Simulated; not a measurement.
# Charge state −2 of O_i (8-fold void) in SiO2 (P3_221), part 2 of 2

Wanted: the geometry of O_i (8-fold void) at charge −2 in SiO2 (P3_221), and the states that it brings. We take a cell of 72 host atoms with 1 O put in.

Plane-wave PAW DFT, PBEsol; relaxation and single points of a defect supercell at fixed charge in a uniform background.

So far: The structure; Geometry, PBEsol.

### Step 2. Geometry, PBEsol (continued)

Level of this step: plane-wave PAW DFT, PBEsol; relaxation of all atoms of a defect supercell at fixed charge in a uniform background.

The steps of the relaxation (22 of 24):

```
step  energy less that of the first step (eV)  largest force component (eV/Å)
   1                                   0.0000                          4.2269
   2                                  -2.4780                          2.9469
   3                                  -4.6451                          1.3728
   4                                  -5.1813                          0.5649
   5                                  -5.2600                          0.6054
   6                                  -5.3645                          0.4692
   8                                  -5.4516                          0.3666
   9                                  -5.4888                          0.4382
  10                                  -5.5853                          0.3167
  11                                  -5.6525                          0.5329
  12                                  -5.6907                          0.7084
  13                                  -5.6627                          1.1262
  14                                  -5.7366                          0.4318
  15                                  -5.7680                          0.2822
  16                                  -5.8147                          0.1830
  17                                  -5.8857                          0.3838
  19                                  -6.0238                          0.5892
  20                                  -6.0538                          0.1663
  21                                  -6.0563                          0.1391
  22                                  -6.0599                          0.0509
  23                                  -6.0603                          0.0272
  24                                  -6.0604                          0.0043
```

Relaxation step 13 was tried and not accepted.

The atoms that moved most (Å, from the sites as typed, ahead of the random displacement, the mean shift of all atoms taken out):

```
atom      dx      dy      dz  length
 O73   0.830  -0.354   1.387   1.655
 O15   0.349   0.813   0.529   1.031
  O7   0.128   0.184  -0.234   0.324
 O17   0.050  -0.199  -0.148   0.253
 O36  -0.176   0.150   0.069   0.242
Si10   0.189   0.041  -0.069   0.205
 O13  -0.193   0.013   0.033   0.196
 O34  -0.139  -0.076   0.094   0.184
```

The largest force component ends at 0.0043 eV/Å, within the tolerance of 0.02 eV/Å. The energy fell by 6.06 eV, counted from the randomly displaced start.

Neighbours of O73 at the end:

```
atom  distance (Å)
Si11         1.708
Si10         1.828
 O15         2.006
  O7         2.438
 O54         2.524
 O53         2.564
 O59         2.798
  O5         2.865
```

Among the atoms that came to bonding distance: Si10–O73 1.83 Å (from 2.79); Si11–O73 1.71 Å (from 2.48).

### Step 3. Single point

The relaxed structure is kept and the sampling changed to a 2×2×2 shifted mesh. This run also reports how far each state near the gap is spread, and the spin density at the nuclei.

The sampling is now a 2×2×2 shifted mesh.

Input file qm2_M2.point/input.yaml:

```yaml
crystal:
  checkpoint: "../qm2_M2.relax.run"
  host: checkpoint
total_charge: -2
basis:
  ecutwfc: 420
  xc_grid: 2
hamiltonian:
  xc: pbesol
kpoints:
  mp_grid: { grid: [2, 2, 2], shift: [0.5, 0.5, 0.5] }
magnetization:
  spin_polarized: true
  initial_magnetization: 2
  spin_locking: { lock_magnetization: hard }
scf:
  occupations: { method: fermi_dirac, width: 0.01 }
  max_iter: 80
output:
  forces: true
  eigenvalues: true
  charged_corrections:
    epsilon: [2.49, 2.49, 2.52]
    static_epsilon: [4.62, 4.62, 4.85]
    defect_position: [1.0, 0.173757, 0.416667]
  eigenstates: { localisation: true }
  populations: true
  efg: {}
checkpoint:
  read: "../qm2_M2.relax.run"
  write: "../qm2_M2.point.run"
  compress: false
  write_wavefunctions: false
  write_every: 100000
```

Started as:

```
> dft run input.yaml --threads 8 --pin off --max-ram 22609MiB --backend cpu --events-out ev --progress --plain --runs-dir out
```

Numbers of over 12 decimals in the logs are rounded to 6 here.

The log of the run:

```text
[...]
crystal.checkpoint: the structure is that of <dir>, a `relax` run, at its step 24: its result, under pbesol at a charge of -2 e; 73 atoms read, 0 with a starting moment; crystal.structure_sha256 for this input is
[...]
Crystal: 73 atoms, lattice volume = 922.944 Å³
Basis set: ecut = 420 eV, 18049 PW (Γ), exchange–correlation on 144×144×150 points (8 copies of the dense FFT grid, shifted against one another)
Bands: 270, of which v1, the nominal top of the filled ones, is band 196 counted from 1 (195 counted from 0)
Symmetry: 1 space group operations
[...]
k-points: 4 of 8 (time reversal used)
[...]
Stability of the state it starts from, as read at its close in the collinear treatment: not read negative (Ritz values of 1 − χ₀K, real part plus size of imaginary part, from 0.99 to 1.1, by its mixing steps under no symmetry); [...]
Starting moments: Σ|m| = 2 μB on 73 of 73 sites; this step starts from the density that it was given
[...]
iter 1 solved again at ethr=5.08e-7 eV; its pass at ethr=3.10e-3 eV (dr2=1.99e-3 eV) is discarded
[...]
SCF iter   7: F=-42461.624320 eV  HF=-42461.624320 eV  |F-HF|=5.60e-10  |Δ(HF+E_count)|=   1.24e-7  Δρ=1.03e-6 (↑1.03e-6 ↓9.84e-7)  dr2=2.84e-8  dr2_m=1.10e-9  M=2.000 μB ∫|m|=2.073 μB  ethr=2.55e-11  ⟨swp⟩=7.8  Hψ=7053  notcnv=0
SCF 1 converged in 7 iterations: F = -42461.624320 eV  dr2 = 2.84e-8
[...]
SCF converged after 7 iterations
[...]
Magnetization: 2.0000 μB (197.0000 up, 195.0000 down)
Absolute magnetization: 2.0741 μB (∫|ρ↑−ρ↓|, with the PAW one-centre terms)
[...]
Per-site moments (μB) at R_I (Å): [(0.00214051, 0.668096), (0.00205781, 0.667279), (0.00155352, 0.658165), [... 70 left out ...]
Free energy (F): -42461.624320 eV
[...]
Internal energy: -42461.624320 eV  (E = F + TS)
E sigma→0 (E₀):  -42461.624320 eV
Fermi energy:    6.811651 (↑ 9.104495, ↓ 3.912345) eV
[...]
--- Forces (eV/Å), atoms counted from 1 ---
  atom   1  Si     0.00955979     0.01528928     0.00585855
  atom   2  Si     0.00218264    -0.00221370    -0.00195718
  [... 1 atom left out ...]
  atom   4  O     -0.01489940     0.00435908     0.00117561
  atom   5  O      0.00477600     0.01230784     0.00399701
  [... 1 atom left out ...]
  atom   7  O     -0.00905106     0.00227176     0.00671348
  [... 3 atoms left out ...]
  atom  11  Si     0.00734750    -0.00439066    -0.00807943
  [... 27 atoms left out ...]
  atom  39  Si    -0.00832199     0.02335849    -0.00204563
  [... 3 atoms left out ...]
  atom  43  O      0.00031389    -0.01173081    -0.00521821
  [... 1 atom left out ...]
  atom  45  O      0.00082185    -0.02525851     0.00583696
  [... 7 atoms left out ...]
  atom  53  O      0.00021087     0.00080788     0.00581793
  [... 5 atoms left out ...]
  atom  59  O     -0.00434114    -0.01708064     0.00412846
  [... 13 atoms left out ...]
  atom  73  O     -0.00512409     0.00583484     0.00233289
  max |Σ_I F_I| component: 5.53e-5 eV/Å
--- PAW observables at the nuclei: V_zz in 10²¹ V/m², potentials from the cell's mean, atoms counted from 1 ---
  [... 6 lines on atoms farther from the defect left out ...]
  atom   4  O  V_zz =    +9.250969   η = 0.2360   by run symmetry: allowed
            electrostatic potential = -618.802013 V   contact ρ = 2140.396607 e/Å³   contact ρ_s (e/Å³): all electrons +0.407208, valence +0.400223
  atom   5  O  V_zz =    +9.396164   η = 0.3068   by run symmetry: allowed
[...]
atom   7  O  V_zz =    +8.657114   η = 0.4097   by run symmetry: allowed
[...]
atom  11  Si V_zz =    -1.177269   η = 0.9511   by run symmetry: allowed
[...]
atom  39  Si V_zz =    +1.078562   η = 0.5258   by run symmetry: allowed
[...]
atom  43  O  V_zz =    +9.366969   η = 0.2054   by run symmetry: allowed
[...]
atom  45  O  V_zz =    +9.370397   η = 0.1831   by run symmetry: allowed
[...]
atom  53  O  V_zz =    +9.778177   η = 0.3819   by run symmetry: allowed
[...]
atom  59  O  V_zz =    +9.540986   η = 0.0961   by run symmetry: allowed
[...]
atom  73  O  V_zz =   -10.394115   η = 0.9279   by run symmetry: allowed
[...]
F Makov-Payne    = n/a  (the rows are of the electrons' constant alone; dft place-levels tells what screens the charge)
[...]
--- Band table (eV; the first three rows and the last of 8) ---
[...]
[... further k-points left out ...]
--- Löwdin populations: 73 sites ---
  site symbol       q [e]    m [muB]
     0     Si      2.2713     0.0279
     1     Si      2.2722     0.0268
  [... 1 atom left out ...]
     3      O      6.7807     0.0043
     4      O      6.7823     0.0019
  [... 1 atom left out ...]
     6      O      6.7845     0.0110
  [... 3 atoms left out ...]
    10     Si      2.3261    -0.0052
  [... 27 atoms left out ...]
    38     Si      2.2713     0.0282
  [... 3 atoms left out ...]
    42      O      6.7831     0.0047
  [... 1 atom left out ...]
    44      O      6.7801     0.0056
  [... 7 atoms left out ...]
    52      O      6.7797     0.0030
  [... 5 atoms left out ...]
    58      O      6.7726     0.0136
  [... 13 atoms left out ...]
    72      O      6.5736     0.5262
  spilling = 0.013964 (of n_electrons = 392.000000)
```

It took 1.8 min on 8 threads of Arm Neoverse V2, shared host; peak memory 8.1 GiB.

Under PBEsol at a 2×2×2 shifted mesh the largest force component on this structure is 0.03 eV/Å.

States next to the filling edge at the first k-point, on the run's own zero (eigenstates.tsv). The participation number counts the atoms that a state is spread over, of 73; bands count from 0.

```
spin  band  energy (eV)  occupation  participation  largest share on  share
down   189        2.290        1.00           34.1               O34   0.06
down   190        2.381        1.00           18.9               O17   0.15
down   191        2.421        1.00           16.5                O7   0.16
down   192        2.666        1.00            7.9               O13   0.29
down   193        2.810        1.00            8.3                O7   0.23
down   194        3.018        1.00            3.5               O73   0.43
down   195        4.807        0.00            2.5               O73   0.47
down   196        8.882        0.00           66.1               O60   0.02
down   197        9.534        0.00           51.2                O8   0.03
down   198        9.627        0.00           50.3                O6   0.04
down   199        9.760        0.00           59.1               O60   0.03
  up   191        2.390        1.00           15.7                O7   0.19
  up   192        2.602        1.00            7.4               O13   0.32
  up   193        2.656        1.00            6.8               O73   0.25
  up   194        2.763        1.00            8.9               O73   0.19
  up   195        3.303        1.00            2.9               O73   0.42
  up   196        8.811        1.00           65.8               O60   0.03
  up   197        9.469        0.00           50.9                O8   0.03
  up   198        9.565        0.00           50.2                O6   0.04
  up   199        9.696        0.00           59.3               O60   0.03
  up   200       10.145        0.00           57.7               O18   0.03
  up   201       10.284        0.00           60.8               O69   0.03
```

Under PBEsol at the first k-point of a 2×2×2 shifted mesh, the highest filled state is spin up, spread over 66 of 73 atoms, and the lowest empty one, 4.00 eV below it, is spin down, spread over 3 of 73 atoms.

Valence electrons by atom (Löwdin), nearest atoms first, with the excess over far atoms of the same element, which can also hold differences between inequivalent host sites (the log counts sites from 0):

```
atom  distance from the centre (Å)  electrons  excess
 O73                          1.65      6.574  -0.207
 O53                          2.31      6.780   0.000
  O4                          2.31      6.781   0.001
Si11                          2.39      2.326   0.051
 O45                          2.40      6.780   0.000
 O59                          2.41      6.773  -0.008
  O7                          2.42      6.784   0.004
Si39                          2.51      2.271  -0.003
```

The largest moments in the atoms' spheres: O73 0.41, O15 0.38, O36 0.02, O59 0.01, O7 0.01, O13 0.01 μB.

Contact couplings A = (2/3) μ0 ge μB gN μN ρs / (2S h), for each element's most abundant magnetic isotope:

```
atom  isotope  distance from the centre (Å)  contact spin density (e/Å³)  A (MHz)
Si56     29Si                          5.77                        0.499    -32.9
 O60      17O                          5.40                        0.688    -30.9
 O62      17O                          5.27                        0.665    -29.9
 O70      17O                          6.92                        0.647    -29.1
Si55     29Si                          5.43                        0.434    -28.6
Si19     29Si                          5.09                        0.421    -27.7
Si66     29Si                          6.80                        0.407    -26.8
 O63      17O                          5.20                        0.585    -26.3
Si65     29Si                          3.74                        0.397    -26.1
 O68      17O                          5.67                        0.577    -25.9
```

### Step 4. Results

- charge: −2
- total moment: 2.00 μB, locked in the input
- energy over the lowest state of this charge, uncorrected: 3.64 eV
- energy gained in the first finished relaxation of this state as set up: 6.06 eV, from the start as set up
- largest displacement from the places given at the start: 1.66 Å
- neighbours of O73: Si 1.71, Si 1.83, O 2.01, O 2.44, O 2.52, O 2.56 Å
- highest filled state at the first k-point: spin up, spread over 66 of 73 atoms
- lowest empty state at the first k-point: 4.00 eV below it, spin down, spread over 3 of 73 atoms
- largest contact hyperfine coupling: -33 MHz (29Si, Si56)

At charge −2 the cell relaxes by 6.06 eV from its start (a figure that depends in part on that start) in its first finished relaxation; after the last one (PBEsol) atoms stand up to 1.66 Å from the places given at the start; at the first k-point the highest filled state is spread over 66 of 73 atoms and the lowest empty one lies 4.00 eV below it. Another run of this charge, with another spin or start, lies 3.64 eV lower under PBEsol at a 2×2×2 shifted mesh, so this is not the ground state. The energy fell by 6.060 eV from the randomly displaced start; against the sites as typed, O73 ends farthest off, by 1.66 Å, once the mean shift is taken out. O73 ends 1.65 Å from where it was put, so the defect's name tells the start alone. What this leaves open: PBEsol makes the gap too small and tends to spread out bound carriers.

[Logs are printed without paths, hosts, clocks, repeated set-up lines and the standing remarks that a program may print on its own settings, such as how far it seeks lower states.]

[Hosts, paths, dates, database ids (printed as entryN), source tags and the programs' standing remarks are cut or masked in the printed files.]

[A defect's name tells the site on which it was built; relaxed atoms can leave that site.]

[For some hosts the program warned that the k-mesh of the response run may be too coarse for force constants and the static dielectric constant; such warnings are not shown here.]
